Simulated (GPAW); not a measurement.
# Bands by layer and vacuum level of the (110) face of hcp Be (28-atom slab), part 5 of 5

How far below the vacuum do the levels of the (110) face of hcp Be (28-atom slab) lie, and where along the normal do they sit?

GPAW 26.7.0; DFT, PBEsol, PAW datasets of GPAW, plane waves, scalar-relativistic.

So far, work function, upper face (eV): step 2 (relaxation) 3.98; step 3 (bands by layer) 4.02; step 4 (before relaxation) 4.00.

### 5. Other settings: mixer = [0.2, 10, 100]

This step: DFT, PBEsol, PAW datasets of GPAW, plane waves, scalar-relativistic; changed: mixer = [0.2, 10, 100] (GPAW 26.7.0).

Some settings are changed to see whether the read-outs move.

run.py

```python
import json
import numpy as np
from ase import Atoms
from ase.parallel import paropen
from gpaw import GPAW, PW, FermiDirac, Mixer, MixerDif, setup_paths

setup_paths.insert(0, '.')
atoms = Atoms(['Be', 'Be', 'Be', 'Be', 'Be', 'Be', 'Be', 'Be', 'Be', 'Be', 'Be', 'Be', 'Be', 'Be', 'Be', 'Be', 'Be', 'Be', 'Be', 'Be', 'Be', 'Be', 'Be', 'Be', 'Be', 'Be', 'Be', 'Be'],
              cell=[[3.5842, 0.0, 0.0], [0.0, 3.958256, 0.0], [0.0, 0.0, 28.85445]],
              scaled_positions=[[0.75, 0.337977, 0.751902], [0.25, 0.662023, 0.751902], [0.75, 0.840859, 0.71741], [0.25, 0.159141, 0.71741], [0.75, 0.333295, 0.677234], [0.25, 0.666705, 0.677234], [0.75, 0.834968, 0.637513], [0.25, 0.165032, 0.637513], [0.75, 0.333333, 0.599001], [0.25, 0.666667, 0.599001], [0.75, 0.833333, 0.559401], [0.25, 0.166667, 0.559401], [0.75, 0.333333, 0.5198], [0.25, 0.666667, 0.5198], [0.75, 0.833333, 0.4802], [0.25, 0.166667, 0.4802], [0.75, 0.333333, 0.440599], [0.25, 0.666667, 0.440599], [0.75, 0.833333, 0.400999], [0.25, 0.166667, 0.400999], [0.75, 0.334968, 0.362487], [0.25, 0.665032, 0.362487], [0.75, 0.833295, 0.322765], [0.25, 0.166705, 0.322765], [0.75, 0.340859, 0.28259], [0.25, 0.659141, 0.28259], [0.75, 0.837977, 0.248098], [0.25, 0.162023, 0.248098]],
              pbc=(True, True, True))
params = dict(mode=PW(420),
              xc='PBEsol',
              kpts={'size': (10, 10, 1), 'gamma': True},
              occupations=FermiDirac(0.05),
              nbands=-20,
              maxiter=200,
              txt='gs.txt',
              mixer=Mixer(0.2, 10, 100))
atoms.calc = calc = GPAW(**params)
atoms.get_potential_energy()
ef = calc.get_fermi_level()
nk, ns = len(calc.get_ibz_k_points()), calc.get_number_of_spins()
out = dict(free=atoms.get_potential_energy(force_consistent=True), ef=ef, nel=calc.get_number_of_electrons(), cell=atoms.cell[:], frac=atoms.get_scaled_positions(wrap=False),
           eig=[[calc.get_eigenvalues(k, s) for k in range(nk)] for s in range(ns)], forces=atoms.get_forces(apply_constraint=False))
out['v'] = calc.get_electrostatic_potential().mean(axis=(0, 1))
dos = calc.dos(shift_fermi_level=False)
e = ef + np.arange(-30, 12, 0.05)
out['e'], out['dos'] = e - ef, dos.raw_dos(e, width=0.15)
with paropen('out.json', 'w') as f:
    json.dump(out, f, default=lambda a: a.tolist())
```

On the command line:

```sh
$ gpaw-setup -f PBEsol Be > setup.log
$ OMP_NUM_THREADS=1 mpirun -n 4 gpaw python run.py > run.log
```

Log:

```text
__  _  _
 | _ |_)|_||  |
 |__||  | ||/\| - 26.7.0

units:  Angstrom and eV
cores:  4
OpenMP: True

Versions:

Paths:

Git-hashes:

OMP_NUM_THREADS: 1

Environment variables:
  GPAW_CPUPY:          False
  GPAW_DEBUG:          False
  GPAW_MPI_BACKEND:    cgpaw
  GPAW_MPI_OPTIONS:    None
  GPAW_NO_C_EXTENSION: False
  GPAW_NO_GPU_MPI:     False
  GPAW_TRACE:          False
  GPAW_USE_GPUS:       False

Input parameters:
  mode=PW(ecut=420.0),
  kpts=MonkhorstPack(size=(10, 10, 1), gamma=True),
  maxiter=200,
  mixer=Pulay(name='pulay', nmaxold=10, beta=0.2, weight=100, sigma=0.015, g_ss=None),
  nbands=-20,
  occupations=Occupations(name='fermi-dirac', width=0.05, fixmagmom=False),
  xc=XC(name='PBEsol')

Diagonalizing LCAO Hamiltonian
Converting LCAO to pw mode
   .--------.
  /|        |
 * |        |
 | |        |
 | |        |
 | |        |
 | |        |
 | |        |
 | |        |
 | | Be     |
 | |    Bee |
 | |        |
 | |Bee     |
 | |    Bee |
 | |Be      |
 | | Be Be  |
 | |     Be |
 | |Bee     |
 | |    Be  |
 | |     Be |
 | |Bee     |
 | |    Bee |
 | |        |
 | |Bee     |
 | |    Bee |
 | |Be      |
 | | Be Be  |
 | |     Be |
 | |Be      |
 | |        |
 | |        |
 | |        |
 | |        |
 | |        |
 | |        |
 | .--------.
 |/        /
 *--------*

Atoms  # Å, Bohr magnetons
|    | symbol |        x |        y |         z |    initial magnetic moments |
|----|--------|----------|----------|-----------|-----------------------------|
|  0 |     Be | 2.688150 | 1.337799 | 21.695719 | ( 0.0000,  0.0000,  0.0000) |
|  1 |     Be | 0.896050 | 2.620457 | 21.695719 | ( 0.0000,  0.0000,  0.0000) |
|  2 |     Be | 2.688150 | 3.328335 | 20.700471 | ( 0.0000,  0.0000,  0.0000) |
|  3 |     Be | 0.896050 | 0.629921 | 20.700471 | ( 0.0000,  0.0000,  0.0000) |
|  4 |     Be | 2.688150 | 1.319267 | 19.541215 | ( 0.0000,  0.0000,  0.0000) |
|  5 |     Be | 0.896050 | 2.638989 | 19.541215 | ( 0.0000,  0.0000,  0.0000) |
|  6 |     Be | 2.688150 | 3.305017 | 18.395087 | ( 0.0000,  0.0000,  0.0000) |
|  7 |     Be | 0.896050 | 0.653239 | 18.395087 | ( 0.0000,  0.0000,  0.0000) |
|  8 |     Be | 2.688150 | 1.319417 | 17.283844 | ( 0.0000,  0.0000,  0.0000) |
|  9 |     Be | 0.896050 | 2.638839 | 17.283844 | ( 0.0000,  0.0000,  0.0000) |
| 10 |     Be | 2.688150 | 3.298545 | 16.141208 | ( 0.0000,  0.0000,  0.0000) |
| 11 |     Be | 0.896050 | 0.659711 | 16.141208 | ( 0.0000,  0.0000,  0.0000) |
| 12 |     Be | 2.688150 | 1.319417 | 14.998543 | ( 0.0000,  0.0000,  0.0000) |
| 13 |     Be | 0.896050 | 2.638839 | 14.998543 | ( 0.0000,  0.0000,  0.0000) |
| 14 |     Be | 2.688150 | 3.298545 | 13.855907 | ( 0.0000,  0.0000,  0.0000) |
| 15 |     Be | 0.896050 | 0.659711 | 13.855907 | ( 0.0000,  0.0000,  0.0000) |
[...]
| 20 |     Be | 2.688150 | 1.325889 | 10.459363 | ( 0.0000,  0.0000,  0.0000) |
| 21 |     Be | 0.896050 | 2.632367 | 10.459363 | ( 0.0000,  0.0000,  0.0000) |
| 22 |     Be | 2.688150 | 3.298395 |  9.313207 | ( 0.0000,  0.0000,  0.0000) |
| 23 |     Be | 0.896050 | 0.659861 |  9.313207 | ( 0.0000,  0.0000,  0.0000) |
| 24 |     Be | 2.688150 | 1.349207 |  8.153979 | ( 0.0000,  0.0000,  0.0000) |
| 25 |     Be | 0.896050 | 2.609049 |  8.153979 | ( 0.0000,  0.0000,  0.0000) |
| 26 |     Be | 2.688150 | 3.316927 |  7.158731 | ( 0.0000,  0.0000,  0.0000) |
| 27 |     Be | 0.896050 | 0.641329 |  7.158731 | ( 0.0000,  0.0000,  0.0000) |

Unit cell  # Å
| periodic |        x |        y |         z |   lengths |    angles |
|----------|----------|----------|-----------|-----------|-----------|
|      yes | 3.584200 | 0.000000 |  0.000000 |  3.584200 | 90.000000 |
|      yes | 0.000000 | 3.958256 |  0.000000 |  3.958256 | 90.000000 |
|      yes | 0.000000 | 0.000000 | 28.854450 | 28.854450 | 90.000000 |

Number of symmetries: 2
Symmetry operations  # r_c * U_cc + t_c -> r_c
|   | kind |            matrix            |
|---|------|------------------------------|
| 0 |  E   |  1, 0, 0,  0, 1, 0,  0, 0, 1 |
| 1 |  C2  | -1, 0, 0,  0,-1, 0,  0, 0, 1 |

BZ-sampling:
  Number of BZ points: 100
  Number of IBZ points: 52

  Monkhorst-Pack size: [10, 10, 1]
  Monkhorst-Pack shift: [0.05, 0.05, 0.0]

K-points  # in reciprocal-cell coordinates
|     |                                coordinates |     weight |
|-----|--------------------------------------------|------------|
|   0 | (  0.00000000,   0.00000000,   0.00000000) | 0.01000000 |
|   1 | (  0.00000000,   0.10000000,   0.00000000) | 0.02000000 |
|   2 | (  0.00000000,   0.20000000,   0.00000000) | 0.02000000 |
|   3 | (  0.00000000,   0.30000000,   0.00000000) | 0.02000000 |
|   4 | (  0.00000000,   0.40000000,   0.00000000) | 0.02000000 |
|   5 | (  0.00000000,   0.50000000,   0.00000000) | 0.01000000 |
|   6 | (  0.10000000,  -0.40000000,   0.00000000) | 0.02000000 |
|   7 | (  0.10000000,  -0.30000000,   0.00000000) | 0.02000000 |
|   8 | (  0.10000000,  -0.20000000,   0.00000000) | 0.02000000 |
|   9 | (  0.10000000,  -0.10000000,   0.00000000) | 0.02000000 |
| ... |                                            |            |
|  51 | (  0.50000000,   0.50000000,   0.00000000) | 0.01000000 |

Plane wave coefficients: 8086
Cutoff: 420.0 eV

Spin-components: 1 (collinear spins)
Bands:           48
Projectors:      140
Spin-degeneracy: 2
Datatype:        complex128

  Storage: CPU
  Wave functions: 317_371_392 bytes (79_342_848 per core)
  Projectors: 277_699_968 bytes (69_424_992 per core)

Parallelization:
  kpt:    4
  domain: 1
  band:   1

Density:
  Valence electrons: 56.0
  Components: 1
  Grid points: [ 18  20 140]
  Charge: 0.0  # |e|

Potential:
  Grid points: [ 18  20 140]

species:
  Be:
    name:    Beryllium
    Z:       4.0
    valence: 2
    core:    2
    charge:  0.0  # [|e|]
    compensation charges:
      type: gauss
      rc: 0.25  # [Å]
      lmax: 2
    cutoffs:
      filter: 1.42  # [Å]
      core: 1.77  # [Å]
    projectors
    | kind |    occ | energy [eV] | rcut [Å] |
    |------|--------|-------------|----------|
    |   2s |  2.000 |      -5.543 |    0.794 |
    |   2p |  0.000 |      -1.968 |    0.794 |
    |    s |        |      21.668 |    0.794 |
    |    p |        |      25.243 |    0.794 |
    |    d |        |       0.000 |    0.794 |

    Using partial waves for Be as LCAO basis

Reference energy: -11074.743021  # eV

eigensolver:
  PPCG
  Converge bands: occupied
  niter=2

density mixing:
  Pulay-Mixer
  Linear mixing parameters: 0.2
  Old densities: 10
  Fourier metric: weight=100, sigma=0.015

occupation numbers:
  Fermi-Dirac:
    width: 0.0500  # eV

poisson solver:
  ecut: 3360.0  # eV

xc functional:
  name: PBEsol with 2 nearest neighbor stencil

Initialization done in: 4.565 s

convergence criteria:
- Maximum [total energy] change in last 3 cyles: 0.0005 eV / valence electron
- Maximum integral of absolute [dens]ity change: 0.0001 electrons / valence electron
- Maximum integral of absolute [eigenst]ate change: 4e-08 eV^2 / valence electron
maximum number of iterations: 200

SCF iterations
|iter     |     time |      energy | eigst |  dens |
|---------|----------|-------------|-------|-------|
|iter:   1|       0s | -109.339734 | +0.22 |       |
|iter:   2|       4s | -111.174638 | -0.87 | -1.04 |
|iter:   3|       8s | -107.508195 | -1.72 | -0.94 |
|iter:   4|      12s | -107.157244 | -2.51 | -1.22 |
|iter:   5|      15s | -107.149071 | -2.71 | -1.38 |
|iter:   6|      19s | -107.179568 | -3.39 | -1.65 |
|iter:   7|      23s | -107.221350 | -3.80 | -1.90 |
|iter:   8|      26s | -107.213448 | -4.49 | -2.25 |
|iter:   9|      30s | -107.210515c| -4.79 | -2.49 |
|iter:  10|      34s | -107.210657c| -5.20 | -2.77 |
|iter:  11|      38s | -107.210676c| -6.67 | -3.32 |
|iter:  12|      41s | -107.210693c| -6.74 | -3.41 |
|iter:  13|      45s | -107.210706c| -7.21 | -3.79 |
|iter:  14|      49s | -107.210705c| -7.80c| -4.02c|

Converged in 14 steps
SCF loop duration: 52.056 s (3.718 s/step)
Energy contributions relative to reference atoms: (reference = -11074.743021)

Energy contributions:
  Kinetic:          75.922188
  Coulomb:         -32.158766
  Zero:              0.005550
  External:          0.000000
  Xc:             -150.966966
  Entropy:          -0.025422
  Spinorbit:         0.000000
  ----------------------------
  Free energy:    -107.223416
  Extrapolated:   -107.210705

dipole moment: (0.000132, 0.000146, 0.001069)  # |e|*Ang

Fermi level: 2.252
Eigenvalues  # (at kpt = [0.000, 0.000, 0.000])
| band index |      eig [eV] | occ [0-2] |
|------------|---------------|-----------|
|          0 |        -8.894 |     2.000 |
|        ... |               |           |
|         20 |        -0.078 |     2.000 |
|         21 |         0.532 |     2.000 |
|         22 |         0.693 |     2.000 |
|         23 |         0.935 |     2.000 |
|         24 |         1.270 |     2.000 |
|         25 |         1.470 |     2.000 |
|         26 |         2.140 |     1.808 |
|         27 |         2.227 |     1.245 |
|         28 |         2.328 |     0.362 |
|         29 |         2.955 |     0.000 |
|         30 |         3.176 |     0.000 |
|         31 |         3.349 |     0.000 |
|         32 |         3.444 |     0.000 |
|         33 |         3.496 |     0.000 |
|         34 |         3.605 |     0.000 |
|         35 |         3.679 |     0.000 |
|        ... |               |           |
|         47 |         6.980 |     0.000 |

No gap
No difference between direct/indirect transitions

Forces  # eV/Ang
|        x |        y |        z |
|----------|----------|----------|
| -0.00000 | -0.00308 | -0.00217 |  # Be   0
|  0.00000 |  0.00308 | -0.00217 |  # Be   1
| -0.00000 | -0.02517 | -0.00746 |  # Be   2
|  0.00000 |  0.02517 | -0.00746 |  # Be   3
| -0.00000 |  0.00842 |  0.01598 |  # Be   4
|  0.00000 | -0.00842 |  0.01598 |  # Be   5
| -0.00000 | -0.01240 |  0.01873 |  # Be   6
|  0.00000 |  0.01240 |  0.01873 |  # Be   7
| -0.00000 |  0.08031 | -0.12339 |  # Be   8
|  0.00000 | -0.08031 | -0.12339 |  # Be   9
|  0.00000 | -0.01277 | -0.03830 |  # Be  10
| -0.00000 |  0.01277 | -0.03830 |  # Be  11
| -0.00000 |  0.00688 | -0.00992 |  # Be  12
|  0.00000 | -0.00688 | -0.00992 |  # Be  13
|  0.00000 |  0.00688 |  0.00994 |  # Be  14
| -0.00000 | -0.00688 |  0.00994 |  # Be  15
[...]
| -0.00000 | -0.01244 | -0.01877 |  # Be  20
|  0.00000 |  0.01244 | -0.01877 |  # Be  21
|  0.00000 |  0.00842 | -0.01573 |  # Be  22
| -0.00000 | -0.00842 | -0.01573 |  # Be  23
|  0.00000 | -0.02515 |  0.00740 |  # Be  24
| -0.00000 |  0.02515 |  0.00740 |  # Be  25
| -0.00000 | -0.00307 |  0.00207 |  # Be  26
|  0.00000 |  0.00307 |  0.00207 |  # Be  27

Force computation time: 1.263  # s
```

It took 60 s on 4 MPI ranks of AMD EPYC 9R45, shared host; 4 min of CPU time.

This step gave:

- free energy: -107.2234 eV
- Fermi energy: 2.252 eV
- work function, upper face: 4.017 eV
- work function, lower face: 4.017 eV
- DOS at the Fermi level: 3.156 states/eV/cell

The DOS has structure finer than the step of the table below, so its rows give means over 0.5 eV, whole bins alone (the curve runs from -12.4 to 2.85 eV). Peaks (eV: height): -5.45: 7.37, -4.05: 8.22, -2.95: 9.12, -2.35: 10.8, -1.65: 8.14, 2.15: 11.0.

Table of DOS by E, zero at the Fermi level; means over each step:

```
E (eV)  DOS (states/eV/cell)
 -12.0                     0
 -11.5                0.0180
 -11.0                 0.789
 -10.5                  1.68
 -10.0                  2.36
  -9.5                  2.95
  -9.0                  3.25
  -8.5                  3.87
  -8.0                  4.03
  -7.5                  4.48
  -7.0                  5.04
  -6.5                  5.13
  -6.0                  5.57
  -5.5                  6.52
  -5.0                  5.99
  -4.5                  7.33
  -4.0                  7.63
  -3.5                  6.73
  -3.0                  7.98
  -2.5                  8.84
  -2.0                  7.18
  -1.5                  6.58
  -1.0                  4.06
  -0.5                  2.70
   0.0                  2.82
   0.5                  2.88
   1.0                  7.82
   1.5                  8.08
   2.0                  9.88
   2.5                  9.23
```

The two runs compared:

```
                      quantity  this run  base run  difference
work function, upper face (eV)    4.0174    4.0176     -2.0e-4
work function, lower face (eV)    4.0174    4.0176     -2.0e-4
```

The work function move by 0.00 eV at most against the base run, and the converged energy is the same to the last digits.

### 6. Outcome

| Quantity | Value |
| --- | --- |
| work function | 4.02 eV |
| states held at the top | 0.90 eV at S (44 % on each face) |

The Fermi level of the (110) face of hcp Be (28-atom slab) lies 4.02 eV below the vacuum. 1 level of weight over 0.3 between −3.0 and 2.8 eV at the labelled points keeps to the outer layers (over 36 % in the top region, under 6 % in the middle), as surface states do; it lies at 0.90 eV (S), an empty state that only inverse or two-photon photoemission would see. With the starting positions, the work function stays within 0.02 eV.

[Logs are printed without paths, hosts, clocks, repeated set-up lines and the standing remarks that a program may print on its own settings, such as how far it seeks lower states.]

[Hosts, paths, dates, database ids (printed as entryN), source tags and the programs' standing remarks are cut or masked in the printed files.]

[Maps of the electrostatic potential energy from the unnamed code leave out the sawtooth potential of an applied field or a dipole correction, so their vacuum need not be flat; work functions include it.]
